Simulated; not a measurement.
# The substitutional impurity P_O in MgO (Fm-3m) at charge +1

One charge state (+1) of a substitutional impurity in MgO (Fm-3m), run in a cell of 54 host atoms with 1 O taken out and 1 P put in.

Program: an electronic-structure code. Level of theory: plane-wave PAW DFT, r2SCAN; relaxation and single points of a defect supercell at fixed charge in a uniform background. Results are calculated unless marked as measured.

## (1) The structure

The cell holds 54 atoms: 27 Mg, 26 O and 1 P. Cell: a = 8.925 Å, b = 8.925 Å, c = 8.925 Å, α = 60.0°, β = 60.0°, γ = 60.0°. It derives from MgO (space group Fm-3m). Nearest the centre at fractional (0.500, 0.500, 0.500): P28 at 0.00 Å, Mg51 at 2.10 Å, Mg47 at 2.10 Å, Mg35 at 2.10 Å, Mg45 at 2.10 Å, Mg29 at 2.10 Å, Mg33 at 2.10 Å, O30 at 2.98 Å. The cell carries charge +1.

Known beforehand: the electronic dielectric constant, 3.24, and the static one, 10.37, from a response run on this crystal (DFPT, PBEsol) at that run's own cell.

The cell's shortest repeat is 8.9 Å.

Spin is on, and the cell's moment is fixed at 2 μB.

## (2) Relaxing the atoms, r2SCAN

Each atom starts 0.05 Å or so off its site in a random direction: a symmetric start keeps its symmetry, and would miss off-centre moves and Jahn–Teller distortions. Forces are taken at one point at (¼, ¼, ¼). The cell holds 1 electron fewer than the neutral one, with a uniform background that keeps it neutral on the whole. The moment is locked at 2 μB to get this spin state; other moments, where tried, are runs of their own.

qp1_M2.relax/input.yaml

```yaml
crystal:
  lattice:
    - [0.0, 6.31124291, 6.31124291]
    - [6.31124291, 0.0, 6.31124291]
    - [6.31124291, 6.31124291, 0.0]
  atoms:
    - { symbol: Mg, position: [0.0, 0.0, 0.0] }
    - { symbol: O, position: [0.16666667, 0.16666667, 0.16666667] }
    - { symbol: Mg, position: [0.0, 0.0, 0.33333333] }
    - { symbol: O, position: [0.16666667, 0.16666667, 0.5] }
    - { symbol: Mg, position: [0.0, 0.0, 0.66666667] }
    - { symbol: O, position: [0.16666667, 0.16666667, 0.83333333] }
    - { symbol: Mg, position: [0.0, 0.33333333, 0.0] }
    - { symbol: O, position: [0.16666667, 0.5, 0.16666667] }
    - { symbol: Mg, position: [0.0, 0.33333333, 0.33333333] }
    - { symbol: O, position: [0.16666667, 0.5, 0.5] }
    - { symbol: Mg, position: [0.0, 0.33333333, 0.66666667] }
    - { symbol: O, position: [0.16666667, 0.5, 0.83333333] }
    - { symbol: Mg, position: [0.0, 0.66666667, 0.0] }
    - { symbol: O, position: [0.16666667, 0.83333333, 0.16666667] }
    - { symbol: Mg, position: [0.0, 0.66666667, 0.33333333] }
    - { symbol: O, position: [0.16666667, 0.83333333, 0.5] }
    - { symbol: Mg, position: [0.0, 0.66666667, 0.66666667] }
    - { symbol: O, position: [0.16666667, 0.83333333, 0.83333333] }
    - { symbol: Mg, position: [0.33333333, 0.0, 0.0] }
    - { symbol: O, position: [0.5, 0.16666667, 0.16666667] }
    - { symbol: Mg, position: [0.33333333, 0.0, 0.33333333] }
    - { symbol: O, position: [0.5, 0.16666667, 0.5] }
    - { symbol: Mg, position: [0.33333333, 0.0, 0.66666667] }
    - { symbol: O, position: [0.5, 0.16666667, 0.83333333] }
    - { symbol: Mg, position: [0.33333333, 0.33333333, 0.0] }
    - { symbol: O, position: [0.5, 0.5, 0.16666667] }
    - { symbol: Mg, position: [0.33333333, 0.33333333, 0.33333333] }
    - { symbol: P, position: [0.5, 0.5, 0.5] }
    - { symbol: Mg, position: [0.33333333, 0.33333333, 0.66666667] }
    - { symbol: O, position: [0.5, 0.5, 0.83333333] }
    - { symbol: Mg, position: [0.33333333, 0.66666667, 0.0] }
    - { symbol: O, position: [0.5, 0.83333333, 0.16666667] }
    - { symbol: Mg, position: [0.33333333, 0.66666667, 0.33333333] }
    - { symbol: O, position: [0.5, 0.83333333, 0.5] }
    - { symbol: Mg, position: [0.33333333, 0.66666667, 0.66666667] }
    - { symbol: O, position: [0.5, 0.83333333, 0.83333333] }
    - { symbol: Mg, position: [0.66666667, 0.0, 0.0] }
    - { symbol: O, position: [0.83333333, 0.16666667, 0.16666667] }
    - { symbol: Mg, position: [0.66666667, 0.0, 0.33333333] }
    - { symbol: O, position: [0.83333333, 0.16666667, 0.5] }
    - { symbol: Mg, position: [0.66666667, 0.0, 0.66666667] }
    - { symbol: O, position: [0.83333333, 0.16666667, 0.83333333] }
    - { symbol: Mg, position: [0.66666667, 0.33333333, 0.0] }
    - { symbol: O, position: [0.83333333, 0.5, 0.16666667] }
    - { symbol: Mg, position: [0.66666667, 0.33333333, 0.33333333] }
    - { symbol: O, position: [0.83333333, 0.5, 0.5] }
    - { symbol: Mg, position: [0.66666667, 0.33333333, 0.66666667] }
    - { symbol: O, position: [0.83333333, 0.5, 0.83333333] }
    - { symbol: Mg, position: [0.66666667, 0.66666667, 0.0] }
    - { symbol: O, position: [0.83333333, 0.83333333, 0.16666667] }
    - { symbol: Mg, position: [0.66666667, 0.66666667, 0.33333333] }
    - { symbol: O, position: [0.83333333, 0.83333333, 0.5] }
    - { symbol: Mg, position: [0.66666667, 0.66666667, 0.66666667] }
    - { symbol: O, position: [0.83333333, 0.83333333, 0.83333333] }
  host:
    repeats: [3, 3, 3]
    atoms:
      - { symbol: Mg, position: [0.0, 0.0, 0.0] }
      - { symbol: O, position: [0.5, 0.5, 0.5] }
total_charge: 1
basis:
  ecutwfc: 500
  xc_grid: 2
hamiltonian:
  xc: r2scan
  pseudopotentials: { kind: paw, paw: { folder: soft_1 } }
kpoints:
  mp_grid: { grid: [1, 1, 1], shift: [0.25, 0.25, 0.25] }
magnetization:
  spin_polarized: true
  initial_magnetization: 2
  spin_locking: { lock_magnetization: hard }
scf:
  occupations: { method: fixed }
  max_iter: 100
output:
  forces: true
  charged_corrections:
    epsilon: 3.24
    static_epsilon: 10.37
    defect_position: [0.5, 0.5, 0.5]
relax:
  f_tol: 0.02
  max_steps: 80
  random_displacement: { amplitude: 0.05, seed: 9500 }
checkpoint:
  write: "../qp1_M2.relax.run"
  compress: false
  write_wavefunctions: true
  write_every: 100000
```

On the command line:

```sh
$ dft run input.yaml --threads 4 --pin off --max-ram 7536MiB --backend cpu --events-out ev --progress --plain --runs-dir out
```

Numbers of over 12 decimals in the logs are rounded to 6 here.

The program printed:

```text
[... repeated set-up lines and file paths are left out, and long positions are rounded to six places ...]
Warning: This run holds its total moment fixed (magnetization.spin_locking.lock_magnetization: hard) and mixes its density by anderson or broyden (scf.mixing.algorithm, typed or taken by auto). [...]
Engine: dft, aarch64-unknown-linux-gnu
Pseudopotentials: kind: paw
Pseudopotential: Mg, paw, valence charge 10, recommended cutoff 500 eV (meta_gga), soft_1/Mg.paw
Pseudopotential: O, paw, valence charge 6, recommended cutoff 500 eV (meta_gga), soft_1/O.paw
Pseudopotential: P, paw, valence charge 5, recommended cutoff 500 eV (meta_gga), soft_1/P.paw
Functional definition: r2SCAN
  parameter k0 = 0.174
  parameter k1 = 0.065
  parameter a1 = 4.9479
  exchange = r2scan_x(k0 = k0, k1 = k1, a1 = a1)
  correlation = r2scan_c
Crystal: 54 atoms, lattice volume = 502.776 Å³
Basis set: ecut = 500 eV, 12675 PW (Γ), exchange–correlation on 144×144×144 points (8 copies of the dense FFT grid, shifted against one another)
Bands: 270, of which v1, the nominal top of the filled ones, is band 215 counted from 1 (214 counted from 0)
Symmetry: 1 space group operations
k-points: 1
Non-local potential: Mg, projectors of the file, l = 0: 3, l = 1: 2, l = 2: 1
Non-local potential: O, projectors of the file, l = 0: 2, l = 1: 2, l = 2: 1
Non-local potential: P, projectors of the file, l = 0: 2, l = 1: 2, l = 2: 1
PAW form: soft (Blöchl's): semilocal exchange-correlation on the pseudo side does not see the compensation charge
PAW frozen core: Mg, regenerated for the run's functional (the file was generated under x = pbe(κ = 0.804, μ = 0.219515), c = pbe(β = 0.066725))
PAW frozen core: O, regenerated for the run's functional (the file was generated under x = pbe(κ = 0.804, μ = 0.219515), c = pbe(β = 0.066725))
PAW frozen core: P, regenerated for the run's functional (the file was generated under x = pbe(κ = 0.804, μ = 0.219515), c = pbe(β = 0.066725))
PAW one-centre angular grid: Mg, 302 points (default); XC on 224 Gauss nodes
PAW one-centre angular grid: O, 302 points (default); XC on 160 Gauss nodes
PAW one-centre angular grid: P, 302 points (default); XC on 160 Gauss nodes
Initial density: superposition of atomic densities (chi_scale 0.1, normalization cell, long waves kept (reshape's long-wave potential 0.34 eV rms))
Starting moments: Σ|m| = 2 μB on 54 of 54 sites
Initial wavefunctions: pseudopotential atomic-orbital guess
Functional: x = r2scan, c = r2scan; τ floored in thin density (d = 2e-4 eV/Å³)
SCF iter   1: F=—  HF=-67634.246321 eV  |F-HF|=—  |Δ(HF+E_count)|=         —  Δρ=4.84e-2 (↑4.00e-2 ↓4.84e-2)  dr2=3.51e1  dr2_τ=4.17e-1  dr2_m=2.85e-1  M=2.000 μB ∫|m|=2.055 μB  β_m=1.20  ethr=3.10e-3  ⟨swp⟩=6.0  Hψ=1682  notcnv=0  defer=100
preconditioner: auto → Resta (q_TF=auto, 2.658 Å⁻¹)  ε∞=3.1  [insulator: Δε(μ)=0.282 eV  Ē_g=16.574 eV  n_scr=168 (ndim 8)  ℏωp=24.2 eV  f_vac=0.000  ε∞_Penn≈3.1]
spin=Collinear: Resta preconditioning applied to the charge; magnetization (m = ρ↑ − ρ↓) channel mixes plain (no charge-response kernel on spin).
SCF iter   2: F=—  HF=-67636.264047 eV  |F-HF|=—  |Δ(HF+E_count)|=    2.02e0  Δρ=3.10e-2 (↑3.09e-2 ↓3.10e-2)  dr2=1.42e1  dr2_τ=1.12e-1  dr2_m=2.68e-1  M=2.000 μB ∫|m|=2.298 μB  β_m=1.20  ethr=3.10e-3  ⟨swp⟩=3.5  Hψ=1014  notcnv=0  defer=105  κ⁻¹=1.0e0(r=1)
SCF iter   3: F=—  HF=-67638.841293 eV  |F-HF|=—  |Δ(HF+E_count)|=    2.58e0  Δρ=1.91e-2 (↑1.70e-2 ↓1.91e-2)  dr2=4.25e0  dr2_τ=5.29e-2  dr2_m=1.49e-1  M=2.000 μB ∫|m|=2.459 μB  β_m=1.20  ethr=3.10e-3  ⟨swp⟩=3.0  Hψ=855  notcnv=0  defer=104  κ⁻¹=2.8e-1(r=2)
SCF iter   4: F=—  HF=-67640.193092 eV  |F-HF|=—  |Δ(HF+E_count)|=    1.35e0  Δρ=1.19e-2 (↑1.19e-2 ↓1.17e-2)  dr2=2.09e0  dr2_τ=2.32e-2  dr2_m=4.12e-3  M=2.000 μB ∫|m|=2.340 μB  β_m=1.20  ethr=9.88e-4  ⟨swp⟩=2.5  Hψ=679  notcnv=0  defer=105  κ⁻¹=4.6e-2(r=3)
SCF iter   5: F=—  HF=-67641.145648 eV  |F-HF|=—  |Δ(HF+E_count)|=   9.53e-1  Δρ=5.69e-3 (↑5.24e-3 ↓5.69e-3)  dr2=3.44e-1  dr2_τ=8.38e-3  dr2_m=9.56e-3  M=2.000 μB ∫|m|=2.239 μB  β_m=1.20  ethr=4.86e-4  ⟨swp⟩=3.0  Hψ=700  notcnv=0  defer=106  κ⁻¹=1.7e-2(r=4)
SCF iter   6: F=—  HF=-67641.399382 eV  |F-HF|=—  |Δ(HF+E_count)|=   2.54e-1  Δρ=2.94e-3 (↑2.45e-3 ↓2.94e-3)  dr2=8.14e-2  dr2_τ=1.52e-3  dr2_m=2.32e-3  M=2.000 μB ∫|m|=2.235 μB  β_m=1.20  ethr=8.00e-5  ⟨swp⟩=3.0  Hψ=870  notcnv=0  defer=106  κ⁻¹=3.1e-3(r=5)
SCF iter   7: F=—  HF=-67641.417896 eV  |F-HF|=—  |Δ(HF+E_count)|=   1.85e-2  Δρ=1.65e-3 (↑1.44e-3 ↓1.65e-3)  dr2=2.60e-2  dr2_τ=3.40e-4  dr2_m=7.06e-4  M=2.000 μB ∫|m|=2.236 μB  β_m=1.20  ethr=1.89e-5  ⟨swp⟩=3.5  Hψ=632  notcnv=0  defer=106  κ⁻¹=7.2e-4(r=6)
SCF iter   8: F=—  HF=-67641.425370 eV  |F-HF|=—  |Δ(HF+E_count)|=   7.47e-3  Δρ=1.07e-3 (↑7.73e-4 ↓1.07e-3)  dr2=1.48e-2  dr2_τ=7.68e-5  dr2_m=2.98e-4  M=2.000 μB ∫|m|=2.231 μB  β_m=1.20  ethr=6.05e-6  ⟨swp⟩=3.0  Hψ=698  notcnv=0  defer=106  κ⁻¹=1.7e-4(r=7)
SCF iter   9: F=—  HF=-67641.427110 eV  |F-HF|=—  |Δ(HF+E_count)|=   1.74e-3  Δρ=7.56e-4 (↑5.33e-4 ↓7.56e-4)  dr2=7.97e-3  dr2_τ=2.36e-5  dr2_m=1.46e-4  M=2.000 μB ∫|m|=2.227 μB  β_m=1.20  ethr=3.44e-6  ⟨swp⟩=3.0  Hψ=712  notcnv=0  defer=106  κ⁻¹=4.1e-5(r=8)
SCF iter  10: F=—  HF=-67641.427784 eV  |F-HF|=—  |Δ(HF+E_count)|=   6.75e-4  Δρ=5.13e-4 (↑3.84e-4 ↓5.13e-4)  dr2=3.88e-3  dr2_τ=9.55e-6  dr2_m=6.84e-5  M=2.000 μB ∫|m|=2.227 μB  β_m=1.20  ethr=1.85e-6  ⟨swp⟩=2.5  Hψ=729  notcnv=0  defer=106  κ⁻¹=2.9e-5(r=8)
SCF iter  11: F=—  HF=-67641.427508 eV  |F-HF|=—  |Δ(HF+E_count)|=   2.77e-4  Δρ=2.88e-4 (↑2.73e-4 ↓2.88e-4)  dr2=1.42e-3  dr2_τ=5.84e-6  dr2_m=4.13e-5  M=2.000 μB ∫|m|=2.227 μB  β_m=1.20  ethr=9.03e-7  ⟨swp⟩=2.5  Hψ=703  notcnv=0  defer=106  κ⁻¹=1.3e-4(r=8)
SCF iter  12: F=—  HF=-67641.427629 eV  |F-HF|=—  |Δ(HF+E_count)|=   1.21e-4  Δρ=2.42e-4 (↑1.58e-4 ↓2.42e-4)  dr2=4.91e-4  dr2_τ=4.41e-6  dr2_m=5.22e-5  M=2.000 μB ∫|m|=2.227 μB  β_m=1.20  ethr=3.31e-7  ⟨swp⟩=3.0  Hψ=717  notcnv=0  defer=106  κ⁻¹=1.1e-4(r=8)
SCF iter  13: F=—  HF=-67641.427908 eV  |F-HF|=—  |Δ(HF+E_count)|=   2.79e-4  Δρ=2.09e-4 (↑8.53e-5 ↓2.09e-4)  dr2=2.83e-4  dr2_τ=2.74e-6  dr2_m=4.30e-5  M=2.000 μB ∫|m|=2.228 μB  β_m=1.20  ethr=1.14e-7  ⟨swp⟩=3.0  Hψ=838  notcnv=0  defer=106  κ⁻¹=2.1e-4(r=8)
SCF iter  14: F=—  HF=-67641.428103 eV  |F-HF|=—  |Δ(HF+E_count)|=   1.95e-4  Δρ=1.94e-4 (↑6.19e-5 ↓1.94e-4)  dr2=2.37e-4  dr2_τ=2.22e-6  dr2_m=3.69e-5  M=2.000 μB ∫|m|=2.228 μB  β_m=1.20  ethr=6.57e-8  ⟨swp⟩=3.0  Hψ=917  notcnv=0  defer=106  κ⁻¹=2.1e-4(r=8)
[...]
relax step   4: F+E_penalty+E_count = -67646.03912353 eV  Δ(F+E_penalty+E_count) = -6.358e-1 eV  max|allowed force component| = 2.118e-1 eV/Å  Δτ_max = 0.0959 Å  (12 SCF iters, accepted)
relax step   5: F+E_penalty+E_count = -67646.05262575 eV  Δ(F+E_penalty+E_count) = -1.350e-2 eV  max|allowed force component| = 1.325e-1 eV/Å  Δτ_max = 0.0269 Å  (10 SCF iters, dr2 threshold 2.80e-6 eV, accepted)
relax step   6: F+E_penalty+E_count = -67646.06145802 eV  Δ(F+E_penalty+E_count) = -8.832e-3 eV  max|allowed force component| = 1.448e-2 eV/Å  Δτ_max = 0.0099 Å  (8 SCF iters, dr2 threshold 1.10e-6 eV, accepted)
iter 1 solved again at ethr=1.11e-10 eV; its pass at ethr=3.10e-3 eV (dr2=4.75e-7 eV) is discarded
SCF iter   1: F=—  HF=-67646.061458 eV  |F-HF|=—  |Δ(HF+E_count)|=         —  Δρ=5.66e-6 (↑5.11e-6 ↓5.66e-6)  dr2=4.75e-7  dr2_τ=2.32e-9  dr2_m=3.01e-9  M=2.000 μB ∫|m|=2.223 μB  β_m=1.20  ethr=1.11e-10  ⟨swp⟩=1.0  Hψ=1312  notcnv=0  defer=102
SCF iter   2: F=—  HF=-67646.061458 eV  |F-HF|=—  |Δ(HF+E_count)|=   2.38e-8  Δρ=4.04e-6 (↑4.04e-6 ↓3.85e-6)  dr2=2.59e-7  dr2_τ=1.18e-9  dr2_m=1.57e-10  M=2.000 μB ∫|m|=2.223 μB  β_m=1.20  ethr=1.11e-10  ⟨swp⟩=2.0  Hψ=600  notcnv=0  defer=102  κ⁻¹=1.0e0(r=1)
SCF iter   3: F=—  HF=-67646.061458 eV  |F-HF|=—  |Δ(HF+E_count)|=   3.63e-8  Δρ=1.20e-6 (↑7.62e-7 ↓1.20e-6)  dr2=1.16e-8  dr2_τ=1.82e-10  dr2_m=1.59e-9  M=2.000 μB ∫|m|=2.223 μB  β_m=1.20  ethr=2.33e-11  ⟨swp⟩=2.0  Hψ=1579  notcnv=0  κ⁻¹=1.9e-2(r=2)
SCF iter   4: F=-67646.061458 eV  HF=-67646.061458 eV  |F-HF|=5.68e-10  |Δ(HF+E_count)|=   8.12e-9  Δρ=9.65e-7 (↑6.02e-7 ↓9.65e-7)  dr2=1.04e-8  dr2_τ=5.96e-11  dr2_m=3.90e-10  M=2.000 μB ∫|m|=2.223 μB  ethr=2.69e-12  ⟨swp⟩=3.0  Hψ=1140  notcnv=0
SCF 7 converged in 4 iterations: F = -67646.061458 eV  dr2 = 1.04e-8
relax step   7: F+E_penalty+E_count = -67646.06145811 eV  Δ(F+E_penalty+E_count) = -8.525e-8 eV  max|allowed force component| = 1.453e-2 eV/Å  Δτ_max = 0.0000 Å  (4 SCF iters, accepted)
NSCF: frozen V_eff on 1 k-points
the band table was solved once a step of the walk had ended and its energy, with any forces and stress, was formed, with the checks that follow a solve (2282 applications of the Hamiltonian). They found nothing against the state; [...]
iter 1 solved again at ethr=2.41e-12 eV; its pass at ethr=3.10e-3 eV (dr2=1.04e-8 eV) is discarded
SCF iter   1: F=—  HF=-67646.061458 eV  |F-HF|=—  |Δ(HF+E_count)|=         —  Δρ=9.66e-7 (↑6.01e-7 ↓9.66e-7)  dr2=1.04e-8  dr2_τ=5.97e-11  dr2_m=3.93e-10  M=2.000 μB ∫|m|=2.223 μB  β_m=1.20  ethr=2.41e-12  ⟨swp⟩=3.0  Hψ=1936  notcnv=0
SCF iter   2: F=-67646.061458 eV  HF=-67646.061458 eV  |F-HF|=9.02e-10  |Δ(HF+E_count)|=   2.52e-9  Δρ=8.27e-7 (↑5.45e-7 ↓8.27e-7)  dr2=8.76e-9  dr2_τ=3.47e-11  dr2_m=1.55e-10  M=2.000 μB ∫|m|=2.223 μB  ethr=2.41e-12  ⟨swp⟩=3.0  Hψ=1061  notcnv=0
SCF 8 converged in 2 iterations: F = -67646.061458 eV  dr2 = 8.76e-9
NSCF: frozen V_eff on 1 k-points
the band table was solved once a step of the walk had ended and its energy, with any forces and stress, was formed, with the checks that follow a solve (1596 applications of the Hamiltonian). They found nothing against the state; [...]
SCF converged after 2 iterations
Stability not checked: this state was not tested for a lower state beside it, because the mixer in use, unlike msr1, does not test its closes by its own steps (another_mixer; see scf.mixing.algorithm and scf.lower_state_search)
Magnetization: 2.0000 μB (216.0000 up, 214.0000 down)
Absolute magnetization: 2.2157 μB (∫|ρ↑−ρ↓|, with the PAW one-centre terms)
Spin contamination: 0.0089 ħ² per cell (⟨S²⟩ above its minimum at these occupations)
Per-site moments (μB) at R_I (Å): [(-2.5737961757616134e-5, 0.848535), (-0.00130919, 0.864158), (0.000142641, 0.861774), [... 51 left out ...]
Free energy (F): -67646.061458 eV
Harris-Foulkes:  -67646.061458 eV  (|F-HF|=9.02e-10)
Internal energy: -67646.061458 eV  (E = F + TS)
E sigma→0 (E₀):  -67646.061458 eV
Fermi energy:    9.134483 (↑ 8.786556, ↓ 9.134483) eV
--- Per-component energies (eV) ---
  E_band       = -8327.489842
  E_kinetic    = 6506.688741
  E_local      = -45871.916511  (includes V_loc(G=0)·N_el)
  E_nonlocal   = 6642.475974
  E_hartree    = 15345.728833
  E_xc         = -2658.256272
  E_vxc        = -3795.617117  (∫ρ·V_xc dr)
  E_paw        = -13067.561963  (= ΣΔE_a)
  E_vpaw       = -2741.036899  (= ΣTr[D̂ρ^β])
  E_aug_tail   = 0.007032  (compensation charges beyond the density's cutoff)
  E_vtau       = 240.451112  (kinetic-family band-sum trace: ∫τ·v_τ [+ j·A + Jᵃ·Aᵃ] dr)
  E_ewald      = -34541.598363
  E_core_change = -1.628929  (= ΣΔE_core)
  E_smearing   = -0.000000  (= −TS)
  E_closure    = -0.000000  (closes the sum)
  E_deformation_potential = 18.625769  (in the stress; not in F)
  Σ components = -67646.061458   (vs F -67646.061458, Δ=0.00e0)
--- Forces (eV/Å), atoms counted from 1 ---
  atom   1  Mg     0.00369519    -0.00308317     0.00890733
  atom   2  O      0.00782690     0.00240916     0.00449585
  [... 9 atoms left out ...]
  atom  12  O     -0.00491787    -0.00125495     0.00543627
  [... 15 atoms left out ...]
  atom  28  P     -0.00310251    -0.00537657     0.00643501
  atom  29  Mg     0.01158272     0.00848856     0.00430151
  atom  30  O      0.00274335    -0.00427374     0.00279271
  [... 1 atom left out ...]
  atom  32  O      0.00467177    -0.00854494     0.00857953
  atom  33  Mg     0.00308321     0.00957216    -0.00133944
  [... 1 atom left out ...]
  atom  35  Mg    -0.01062791     0.00734090    -0.00245214
  [... 9 atoms left out ...]
  atom  45  Mg     0.00797791     0.00271171     0.00560903
  [... 1 atom left out ...]
  atom  47  Mg    -0.00157238     0.00581545    -0.00580795
  [... 3 atoms left out ...]
  atom  51  Mg     0.00513939     0.00435583    -0.01366265
  [... 3 atoms left out ...]
  max |Σ_I F_I| component: 1.42e-2 eV/Å
--- Charged-cell corrections in eV (Makov–Payne, q = +1.000 e, ε = 10.370) ---
  F (periodic)     = -67646.061458  (uncorrected; the corrections below are reported, never added to it)
  E_corr1          = +0.252188  (monopole, q²α_M/2εL)
  F Makov-Payne    = -67645.809270  (F + E_corr1; no measured alignment; for a localised charge, not one spread in a band: unchecked)
  no potential alignment in this run, which stands beside a crystal: run the host's input off dft write-host-input, and read the two finished runs by dft place-levels (neither reads a slab, a wire or a sheet, whose cell leaves a vacuum)
--- Band table (eV) ---
  k-point 0 ↑: bands = ["-67.0594", "-67.0589", "-67.0583", "-67.0581", [... 262 left out ...] "21.4963", "21.4981", "21.5131", "21.6551"]
  k-point 0 ↓: bands = ["-67.0557", "-67.0552", "-67.0546", "-67.0543", [... 262 left out ...] "21.5073", "21.5090", "21.5431", "21.6914"]
--- Relaxed structure (7 steps of the walk, 6 accepted, 0 SCFs on fresh bases) ---
  F+E_penalty+E_count = -67646.06145811 eV   max|allowed force component| = 1.453e-2 eV/Å
  atoms:
    - { symbol: Mg, position: [-0.000311, 0.000540, -0.000115] }
    - { symbol: O, position: [0.165809, 0.166577, 0.165810] }
    [... 9 atoms left out ...]
    - { symbol: O, position: [0.166482, 0.500617, 0.833049] }
    [... 15 atoms left out ...]
    - { symbol: P, position: [0.499622, 0.500540, 0.500002] }
    - { symbol: Mg, position: [0.315577, 0.316374, 0.677433] }
    - { symbol: O, position: [0.500405, 0.501292, 0.838123] }
    [... 1 atom left out ...]
    - { symbol: O, position: [0.499773, 0.833583, 0.166783] }
    - { symbol: Mg, position: [0.315656, 0.678420, 0.315634] }
    [... 1 atom left out ...]
    - { symbol: Mg, position: [0.321811, 0.684917, 0.683883] }
    [... 9 atoms left out ...]
    - { symbol: Mg, position: [0.677442, 0.316501, 0.315688] }
    [... 1 atom left out ...]
    - { symbol: Mg, position: [0.683873, 0.322916, 0.683882] }
    [... 3 atoms left out ...]
    - { symbol: Mg, position: [0.683866, 0.684743, 0.321885] }
    [... 3 atoms left out ...]
```

Wall time 4 min (4 threads of Arm Neoverse V1, shared host); peak memory 2.4 GiB; 16 min of CPU time.

The steps of the relaxation:

```csv
step,energy less that of the first step (eV),largest force component (eV/Å)
1,0.0000,7.1099
2,-3.9749,1.8269
3,-3.8114,1.0762
4,-4.6107,0.2118
5,-4.6242,0.1325
6,-4.6330,0.0145
7,-4.6330,0.0145
```

Relaxation step 3 was tried and not accepted.

The atoms that moved most (Å, from the sites as typed, ahead of the random displacement, the mean shift of all atoms taken out):

```csv
atom,dx,dy,dz,length
Mg29,-0.042,-0.041,-0.221,0.229
Mg35,0.221,0.039,0.040,0.228
Mg45,-0.220,-0.040,-0.040,0.228
Mg47,0.040,0.220,0.041,0.227
Mg33,-0.040,-0.220,-0.039,0.227
Mg51,0.039,0.039,0.221,0.227
O22,-0.036,-0.009,-0.036,0.052
O34,0.036,0.009,0.036,0.052
```

The largest force component ends at 0.0145 eV/Å, within the tolerance of 0.02 eV/Å. The energy fell by 4.63 eV, counted from the randomly displaced start.

Neighbours of P28 at the end:

```csv
atom,distance (Å)
Mg47,2.324
Mg29,2.325
Mg35,2.325
Mg33,2.325
Mg45,2.325
Mg51,2.326
O24,2.973
O16,2.973
O12,2.973
O32,2.973
O40,2.974
O44,2.974
O30,3.025
O10,3.025
O22,3.026
O26,3.026
```

(Part 1 of 2 ends here.)

[Logs are printed without paths, hosts, clocks, repeated set-up lines and the standing remarks that a program may print on its own settings, such as how far it seeks lower states.]

[Hosts, paths, dates, database ids (printed as entryN), source tags and the programs' standing remarks are cut or masked in the printed files.]

[A defect's name tells the site on which it was built; relaxed atoms can leave that site.]

[For some hosts the program warned that the k-mesh of the response run may be too coarse for force constants and the static dielectric constant; such warnings are not shown here.]
